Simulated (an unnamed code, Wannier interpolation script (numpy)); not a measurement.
## LiPt: cost and accuracy of the Hall conductivities

Cheaper and tighter settings are run for LiPt. Which results move, and what do they cost?

Method: LDA, plane waves, spinors with spin–orbit coupling; Wannier interpolation on the unnamed code's states.

## Step 1: Set-up

The structure is hexagonal, space group P-6m2 (No. 187). Conventional cell: a = 2.728 Å, b = 2.728 Å, c = 4.226 Å, α = 90.00°, β = 90.00°, γ = 120.00°. Li has 6 Pt at 2.64 Å and 6 Li at 2.73 Å nearest. Pt has 6 Li at 2.64 Å and 6 Pt at 2.73 Å nearest. Farther neighbours are not listed.

The cell is taken from the Crystallography Open Database. 

## Step 2: SCF on spinors, the unnamed code

Without spin–orbit coupling the spin Hall conductivity of a non-magnetic crystal vanishes, so the run uses two-component states. It also sets the energy scale for the windows of the Wannier step. A path through the zone is solved too, as a test for the model.

input.yaml

```yaml
crystal:
  lattice:
    - [2.728, 0.0, 0.0]
    - [-1.364, 2.3625173015, 0.0]
    - [0.0, 0.0, 4.226]
  atoms:
    - { symbol: Li, position: [0.0, 0.0, 0.5] }
    - { symbol: Pt, position: [0.6666666667, 0.3333333333, 0.0] }
kpoints:
  mp_grid: { grid: [7, 7, 4] }
  band_path:
    path:
      - [0.0, 0.0, 0.0]
      - [0.5, 0.0, 0.0]
      - [0.3333333333, 0.3333333333, 0.0]
      - [0.0, 0.0, 0.0]
      - [0.0, 0.0, 0.5]
      - [0.5, 0.0, 0.5]
    npoints: 15
scf:
  occupations: { method: fermi_dirac, width: 0.05 }
  n_extra_bands: 17
  max_iter: 120
hamiltonian:
  xc: lda
magnetization:
  noncollinear: true
  spin_orbit: true
output:
  write_bands: true
  eigenvalues: true
checkpoint:
  write: ck
```

Command:

```sh
$ dft run input.yaml --threads 2 --pin off --max-ram 5120MiB --backend cpu --events-out ev --progress --plain --runs-dir out
```

Numbers of over 12 decimals in the logs are rounded to 6 here.

What it wrote:

```text
scf.n_extra_bands = 17 over 21 filled bands (N_el = 21.0): the run solves 38 bands
Engine: dft, aarch64-unknown-linux-gnu
Pseudopotentials: kind: paw_fr
Pseudopotential: Li, paw_fr, valence charge 3, recommended cutoff 420 eV (normal), Li.paw#standard-fr
Pseudopotential: Pt, paw_fr, valence charge 18, recommended cutoff 420 eV (normal), Pt.paw#standard-fr
Functional definition: SPW92
[...]
k-point 0: bands = [... 17 lower, 10.9052, 12.5865, 12.5865, 13.2628, 13.2628, 13.9688, 13.9688, 21.0743, ... 13 higher]
  k-point 1: bands = [... 17 lower, 10.9125, 12.4092, 12.4092, 12.8888, 12.8888, 13.2315, 13.2348, 22.9377, ... 13 higher]
  k-point 2: bands = [... 17 lower, 10.9199, 11.2031, 11.2031, 12.6213, 12.6213, 13.2039, 13.2039, 25.6381, ... 13 higher]
  k-point 23: bands = [... 17 lower, 10.8754, 11.9498, 12.0030, 16.0597, 16.0754, 17.8648, 17.9196, 20.0425, ... 13 higher]
[key lines of the parts left out:]
SCF converged after 10 iterations
Magnetization: |M| = 0.0000 μB,  M = (+0.0000, +0.0000, +0.0000) μB
Free energy (F): -12481.062403 eV
Fermi energy:    14.083003 eV
```

Wall time 7.5 s (2 threads of Arm Neoverse V1, shared host); peak memory 0.36 GiB; 14 s of CPU time.

Numbers from this step:

```yaml
fermi_energy: 14.08 eV
```

The run, held to time reversal, converged; its Fermi energy lies at 14.08 eV on this program's zero.

## Step 3: The Wannier set

The dense sums are done on a tight-binding model made from this coarse mesh. The frozen window covers the Fermi energy, where the model has to be best; the outer window reaches high to give the trial orbitals states to project on.

Trial orbitals: Li 2s, Li 2p, Pt 6s, Pt 6p and Pt 5d (26 spinor functions). The windows are counted from the Fermi energy of the run before: outer to 43.6 eV above it, frozen to 2.0 eV.

input.yaml, the sections that differ from step 2:

```yaml
kpoints:
  mp_grid: { grid: [7, 7, 4] }
checkpoint:
  read: ck
output:
  wannier:
    kmesh: [5, 5, 3]
    projections:
      - { species: Li, l: s, shell: 2 }
      - { species: Li, l: p, shell: 2 }
      - { species: Pt, l: s, shell: 6 }
      - { species: Pt, l: p, shell: 6 }
      - { species: Pt, l: d, shell: 5 }
    seedname: w
    disentanglement: { window: [5.28, 57.71], frozen_window: [5.28, 16.08] }
# crystal, scf, hamiltonian, magnetization: as in step 2
```

What it wrote:

```text
Li: the file doesn't list 2p, so it is added from the neutral free atom; the dataset's partial waves leave at most 2.1e-5 of an orbital's norm unspanned inside its sphere
Pt: the file doesn't list 6p, so it is added from the neutral free atom; the dataset's partial waves leave at most 1.5e-2 of an orbital's norm unspanned inside its sphere
[...]
Crystal: 2 atoms, lattice volume = 27.236 Å³
[...]
k-point 0: bands = [... 17 lower, 10.9053, 12.5866, 12.5866, 13.2628, 13.2628, 13.9688, 13.9688, 21.0743, ... 13 higher]
  k-point 1: bands = [... 17 lower, 10.9126, 12.4093, 12.4093, 12.8888, 12.8888, 13.2316, 13.2348, 22.9377, ... 13 higher]
  k-point 2: bands = [... 17 lower, 10.9200, 11.2031, 11.2031, 12.6214, 12.6214, 13.2040, 13.2040, 25.6381, ... 13 higher]
  k-point 23: bands = [... 17 lower, 10.8755, 11.9498, 12.0031, 16.0596, 16.0753, 17.8649, 17.9196, 20.0425, ... 13 higher]
[key lines of the parts left out:]
SCF converged after 2 iterations
Magnetization: |M| = 0.0000 μB,  M = (+0.0000, +0.0000, +0.0000) μB
Free energy (F): -12481.062403 eV
Fermi energy:    14.083057 eV
```

Elapsed: 15 s, on 2 threads; peak memory 0.51 GiB; 27 s of CPU time.

The run wrote the overlaps, projections and energies for the next step.

## Step 4: Berry-phase sums

Now the model is summed over the zone. Several meshes show the convergence; the finer ones use the symmetry of the state to skip equivalent points.

A script picks the subspace from the projections, lowers the spread by a short descent, and takes spin and orbital operators from the orthonormalised projections. Pairs of states closer than 0.02 eV are damped in the spin and orbital sums (the key broadening serves the optics alone). Meshes are rounded to multiples of the Wannier mesh, and the results are averaged over the point group, which imposes its zeros and equalities. The tops of the windows are set anew from the energies on the Wannier mesh. The key l_leaves_out drops the listed p shells from the orbital operator. 

berry.in

```
seed = w
model = projections
fermi_energy = 14.08300
temperature = 300
threads = 2
electrons = 11
meshes = 25 25 15  60 60 36  85 85 51
reduce_mesh = true
outer_window = 5.28 55.25
frozen_window = 5.28 16.08
subspace_iterations = 15
spread_steps = 150
start = atomic
l_leaves_out = 2 4  # p shells of the metals
broadening = 0.1
plane = -0.0 -0.5 -0.5  0 1 0  0 0 1
plane_points = 61
node_window = 0.2
node_mesh = 14
bands_file = bands.tsv
path = 0 0 0  0.5 -0 0  0.33333333 0.33333333 0  0 0 0  0 0 0.5  0.5 -0 0.5
check_window = 1.5
```

Command:

```sh
$ python berry.py berry.in
```

What it wrote:

```text
Wannier interpolation of Berry-phase quantities

 bands 70, functions 26, k-points 75 (5 5 3), neighbours 8
 states in the outer window: 53 to 58; frozen: 10 to 14
 subspace: Omega_I = 19.2458 A^2 after 15 iterations; least singular value of the projections 6.50e-02; spread descent 150 steps; share on the trial orbitals 0.9809
 total spread 24.7843 A^2
   n      centre (A)                     spread (A^2)
   1    0.4990   -0.2840    2.1338     0.8726
   2   -0.5041   -0.2999    2.1347     0.8660
   3   -0.0001    0.0000    2.0458     1.0518
   4    0.0001   -0.0001    2.0472     1.0520
   5   -0.4990   -0.2998    2.1346     0.8687
   6    0.4867   -0.2866    2.1324     0.8782
[...]
sums are averaged over 24 operations of the point group (12 with time reversal)
 Fermi level of the model for 11 electrons at 300 K: 13.8147 eV (-268 meV from the typed one)

 bands on the path within 1.5 eV of the Fermi level: miss against the run's own, r.m.s. 36.0 meV, largest 258 meV (489 levels)
 model ready after 14 s

 anomalous Hall conductivity at the Fermi level (S/cm)
   mesh            T = 0: yz          zx          xy    |  T: yz          zx          xy       seconds   points summed
   25   25   15          0.0         0.0         0.0  |         0.0         0.0         0.0       6.3      9375
   60   60   36          0.0         0.0         0.0  |         0.0         0.0         0.0       6.7      9975
   85   85   51          0.0         0.0         0.0  |         0.0         0.0         0.0      15.0     22275
 mesh 25 25 15: spin Hall z:xy x:yz y:zx     364.5     722.4     -34.4; orbital    2601.4    -128.4     899.7; Nernst   0.000   0.000   0.000
 mesh 60 60 36: spin Hall z:xy x:yz y:zx     646.8     978.4     -56.4; orbital    2687.5    -139.8     921.2; Nernst   0.000   0.000   0.000
 mesh 85 85 51: spin Hall z:xy x:yz y:zx     497.0     925.2     -55.1; orbital    2652.6    -137.1     916.5; Nernst   0.000   0.000   0.000
 largest part removed by the averaging on the shifted mesh 25 25 15 (noise of model and mesh): ahc 21, shc 138, ohc 136

 at the Fermi level, T = 300 K: states below 10.996, density of states 0.624 /eV a cell
[...]
plasma energies xx yy zz (eV):    7.692    7.692    3.088
[...]
spin Hall conductivity ((hbar/e) S/cm); rows current, columns field
   x         0.0        0.0        0.0
             0.0        0.0      925.2
             0.0       55.1        0.0
   y         0.0        0.0     -925.2
             0.0        0.0        0.0
           -55.1        0.0        0.0
   z         0.0      497.0        0.0
          -497.0        0.0        0.0
             0.0        0.0        0.0
 orbital (atom-centred) Hall conductivity ((hbar/e) S/cm); rows current, columns field
   x         0.0        0.0        0.0
             0.0        0.0     -137.1
             0.0     -916.5        0.0
   y         0.0        0.0      137.1
             0.0        0.0        0.0
           916.5        0.0        0.0
   z         0.0     2652.6        0.0
         -2652.6        0.0        0.0
             0.0        0.0        0.0
[...]
curvature map on 61 x 61 points: largest |Omega| x y z (A^2)       77.0      636.5       40.5

 touching points of neighbouring bands within 0.2 eV: 2 found (1 s; the search isn't exhaustive)
    k (fractional)              lower band  E-EF (eV)  Chern number
   0.0084  -0.1970  -0.4947       13      -0.175 line or unresolved
   0.4000   0.0000   0.0000       11       0.064 line or unresolved

 done after 46 s
```

The job ended after 46 s (2 threads; peak memory 0.28 GiB).

The model's Fermi energy had to move by over 0.25 eV to hold the electrons, so its sums are not taken as properties.

This step gave:

```yaml
least_singular_value_of_the_projections: 0.06501
miss_along_the_path_near_the_fermi_energy_r_m_s: 0.03603 eV
miss_along_the_path_near_the_fermi_energy_largest: 0.2579 eV
```

## Step 5: The state with spin–orbit coupling, the unnamed code

The chain is run anew with the self-consistent mesh, the Wannier mesh and the top of the frozen window raised together, so their effects aren't told apart.

input.yaml, the sections that differ from step 3:

```yaml
kpoints:
  mp_grid: { grid: [9, 9, 5] }
  band_path:
    path:
      - [0.0, 0.0, 0.0]
      - [0.5, 0.0, 0.0]
      - [0.3333333333, 0.3333333333, 0.0]
      - [0.0, 0.0, 0.0]
      - [0.0, 0.0, 0.5]
      - [0.5, 0.0, 0.5]
    npoints: 15
output:
  write_bands: true
  eigenvalues: true
checkpoint:
  write: ck
# crystal, scf, hamiltonian, magnetization: as in step 3
```

Command:

```sh
$ dft run input.yaml --threads 2 --pin off --max-ram 5120MiB --backend cpu --events-out ev --progress --plain --runs-dir out
```

What it wrote:

```text
[...]
Crystal: 2 atoms, lattice volume = 27.236 Å³
Basis set: ecut = 420 eV, 537 PW (Γ)
Bands: 38, of which v1, the nominal top of the filled ones, is band 21 counted from 1 (20 counted from 0)
Symmetry: 12 space group operations + 12 with time reversal
[...]
k-points: 36 of 405 (time reversal used)
Projection manifold: j_resolved (fully-relativistic pseudo-atomic orbitals)
[...]
k-point 0: bands = [... 17 lower, 10.9860, 12.6238, 12.6238, 13.3018, 13.3018, 13.9632, 13.9632, 21.0600, ... 13 higher]
  k-point 1: bands = [... 17 lower, 10.9911, 12.5417, 12.5417, 13.1634, 13.1634, 13.2795, 13.2827, 22.3324, ... 13 higher]
  k-point 2: bands = [... 17 lower, 10.9995, 11.5369, 11.5369, 12.6728, 12.6728, 13.2470, 13.2489, 24.8908, ... 13 higher]
  k-point 35: bands = [... 17 lower, 10.6590, 11.8552, 11.8953, 16.5516, 16.5516, 18.9461, 19.1684, 19.2058, ... 13 higher]
[key lines of the parts left out:]
SCF converged after 9 iterations
Magnetization: |M| = 0.0000 μB,  M = (+0.0000, +0.0000, +0.0000) μB
Free energy (F): -12481.109776 eV
Fermi energy:    13.891351 eV
```

Elapsed: 8.8 s, on 2 threads; peak memory 0.39 GiB.

This step gave:

```
Fermi energy : 13.89 eV
```

The run, held to time reversal, converged; its Fermi energy lies at 13.89 eV on this program's zero.

Against the run before, the free energy moves by -24 meV an atom.

## Step 6: Overlaps and projections

The Wannier step is made anew for this run.

Trial orbitals: Li 2s, Li 2p, Pt 6s, Pt 6p and Pt 5d (26 spinor functions). The windows are counted from the Fermi energy of the run before: outer to 43.6 eV above it, frozen to 3.0 eV.

input.yaml, the sections that differ from step 5:

```yaml
kpoints:
  mp_grid: { grid: [9, 9, 5] }
checkpoint:
  read: ck
output:
  wannier:
    kmesh: [6, 6, 3]
    projections:
      - { species: Li, l: s, shell: 2 }
      - { species: Li, l: p, shell: 2 }
      - { species: Pt, l: s, shell: 6 }
      - { species: Pt, l: p, shell: 6 }
      - { species: Pt, l: d, shell: 5 }
    seedname: w
    disentanglement:
      window: [5.32, 57.52]
      frozen_window: [5.32, 16.89]
      conv_tol: 1.0e-07
      mix: 1.0
    minimise: true
    conv_tol: 1.0e-05
    max_iter: 1500
    write_tb: true
# crystal, scf, hamiltonian, magnetization: as in step 5
```

What it wrote:

```text
[...]
Crystal: 2 atoms, lattice volume = 27.236 Å³
Basis set: ecut = 420 eV, 537 PW (Γ)
Bands: 38, of which v1, the nominal top of the filled ones, is band 21 counted from 1 (20 counted from 0)
Symmetry: 12 space group operations + 12 with time reversal
[...]
k-points: 36 of 405 (time reversal used)
Projection manifold: j_resolved (fully-relativistic pseudo-atomic orbitals)
[...]
WARN: <dir> 692 periodic images of 692 elements of H(R) lie 4.88e-4 to 1.95e-3 Å beyond their element's nearest image, near the 9.77e-4 Å window within which an element is shared among its images; whether they share it moves the interpolated H(k) by 1.5e-2 eV (Frobenius norm, root mean square over the Brillouin zone); at the model's own mesh points H(k) does not change
[key lines of the parts left out:]
SCF converged after 2 iterations
Magnetization: |M| = 0.0000 μB,  M = (+0.0000, +0.0000, +0.0000) μB
Free energy (F): -12481.109776 eV
Fermi energy:    13.891344 eV
```

Wall time 33 s (2 threads); peak memory 0.61 GiB.

Numbers from this step:

| Item | Value |
| --- | --- |
| gauge-invariant spread | 19.25 Å² |
| total spread | 24.25 Å² |
| line searches of the spread | 69 |
| subspace iterations | 73 |
| mean miss of frozen states between mesh points | 0.01194 eV |

## Step 7: Sums over the zone

The script again builds its own model from the overlaps and sums it.

berry.in

```
seed = w
model = projections
fermi_energy = 13.89135
temperature = 300
threads = 2
electrons = 11
meshes = 30 30 15  60 60 30  90 90 45
reduce_mesh = true
outer_window = 5.32 55.28
frozen_window = 5.32 16.89
subspace_iterations = 15
spread_steps = 150
start = atomic
l_leaves_out = 2 4  # p shells of the metals
broadening = 0.2
plane = -0.5 -0.0 -0.5  1 0 0  0 0 1
plane_points = 61
node_window = 0.2
node_mesh = 14
bands_file = bands.tsv
path = 0 0 0  0.5 -0 0  0.33333333 0.33333333 0  0 0 0  0 0 0.5  0.5 -0 0.5
check_window = 1.5
```

Command:

```sh
$ python berry.py berry.in
```

What it wrote:

```text
Wannier interpolation of Berry-phase quantities

 bands 70, functions 26, k-points 108 (6 6 3), neighbours 8
 states in the outer window: 52 to 58; frozen: 10 to 14
 subspace: Omega_I = 19.6894 A^2 after 15 iterations; least singular value of the projections 6.20e-02; spread descent 150 steps; share on the trial orbitals 0.9837
 total spread 25.4977 A^2
   n      centre (A)                     spread (A^2)
   1   -0.4279   -0.4001    2.1117     0.9120
   2    0.3684   -0.4407    2.1114     0.9214
   3    0.0000    0.0001    2.1172     1.0820
   4    0.0000    0.0001    2.1174     1.0818
   5    0.5608   -0.1668    2.1118     0.9122
   6   -0.5761   -0.0976    2.1122     0.9152
[...]
sums are averaged over 24 operations of the point group (12 with time reversal)
 Fermi level of the model for 11 electrons at 300 K: 13.8659 eV (-25 meV from the typed one)

 bands on the path within 1.5 eV of the Fermi level: miss against the run's own, r.m.s. 17.7 meV, largest 65 meV (488 levels)
 model ready after 19 s

 anomalous Hall conductivity at the Fermi level (S/cm)
   mesh            T = 0: yz          zx          xy    |  T: yz          zx          xy       seconds   points summed
   30   30   15          0.0         0.0         0.0  |         0.0         0.0         0.0       9.5     13500
   60   60   30          0.0         0.0         0.0  |         0.0         0.0         0.0       6.5      9072
   90   90   45          0.0         0.0         0.0  |         0.0         0.0         0.0      16.9     23328
 mesh 30 30 15: spin Hall z:xy x:yz y:zx     597.9    1200.0     -21.8; orbital    2762.0     -57.2    1058.1; Nernst   0.000   0.000   0.000
 mesh 60 60 30: spin Hall z:xy x:yz y:zx     475.8    1095.8     -28.9; orbital    2751.5     -64.8    1059.6; Nernst   0.000   0.000   0.000
 mesh 90 90 45: spin Hall z:xy x:yz y:zx     292.8     820.9     -21.2; orbital    2719.0     -66.6    1057.5; Nernst   0.000   0.000   0.000
 largest part removed by the averaging on the shifted mesh 30 30 15 (noise of model and mesh): ahc 3, shc 267, ohc 68

 at the Fermi level, T = 300 K: states below 10.998, density of states 0.600 /eV a cell
[...]
plasma energies xx yy zz (eV):    6.966    6.966    2.925
[...]
spin Hall conductivity ((hbar/e) S/cm); rows current, columns field
   x         0.0        0.0        0.0
             0.0        0.0      820.9
             0.0       21.2        0.0
   y         0.0        0.0     -820.9
             0.0        0.0        0.0
           -21.2        0.0        0.0
   z         0.0      292.8        0.0
          -292.8        0.0        0.0
             0.0        0.0        0.0
 orbital (atom-centred) Hall conductivity ((hbar/e) S/cm); rows current, columns field
   x         0.0        0.0        0.0
             0.0        0.0      -66.6
             0.0    -1057.5        0.0
   y         0.0        0.0       66.6
             0.0        0.0        0.0
          1057.5        0.0        0.0
   z         0.0     2719.0        0.0
         -2719.0        0.0        0.0
             0.0        0.0        0.0
[...]
curvature map on 61 x 61 points: largest |Omega| x y z (A^2)      170.9       99.0      138.9

 touching points of neighbouring bands within 0.2 eV: 2 found (1 s; the search isn't exhaustive)
    k (fractional)              lower band  E-EF (eV)  Chern number
  -0.0271   0.0254   0.0412       13       0.200 line or unresolved
   0.2474  -0.2416   0.4991       13       0.090 line or unresolved

 done after 56 s
```

Wall time 56 s (2 threads); peak memory 0.37 GiB; 93 s of CPU time.

Counting electrons on the dense mesh moves the Fermi energy by -25 meV from the typed one; the mesh and smearing of the self-consistent run and the miss of the model all enter. All sums of the script use the moved value.

The model follows the run's bands within 1.5 eV of the Fermi energy to 18 meV r.m.s. and 65 meV at worst, inside the 50 and 400 meV that were set as limits.

On the meshes from coarse to fine the spin Hall component z:xy at 300 K reads 598, 476 and 293 (hbar/e) S/cm. The last step changes it by about 62 %, so the sum is not converged.

(Continued in part 2 of 2.)

[Logs and program files are shortened in this print: banners, set-up blocks, solver, clock and traceback lines can be left out without a mark of their own.]

[Logs are printed without paths, hosts, clocks, repeated set-up lines and the standing remarks that a program may print on its own settings, such as how far it seeks lower states.]

[Hosts, paths, dates, database ids (printed as entryN), source tags and the programs' standing remarks are cut or masked in the printed files.]

[Where a cell is said to come from a database of computed structures, the database is the Materials Project.]

[Lattice constants of own cells that a recipe calls measured were typed without a cited source.]
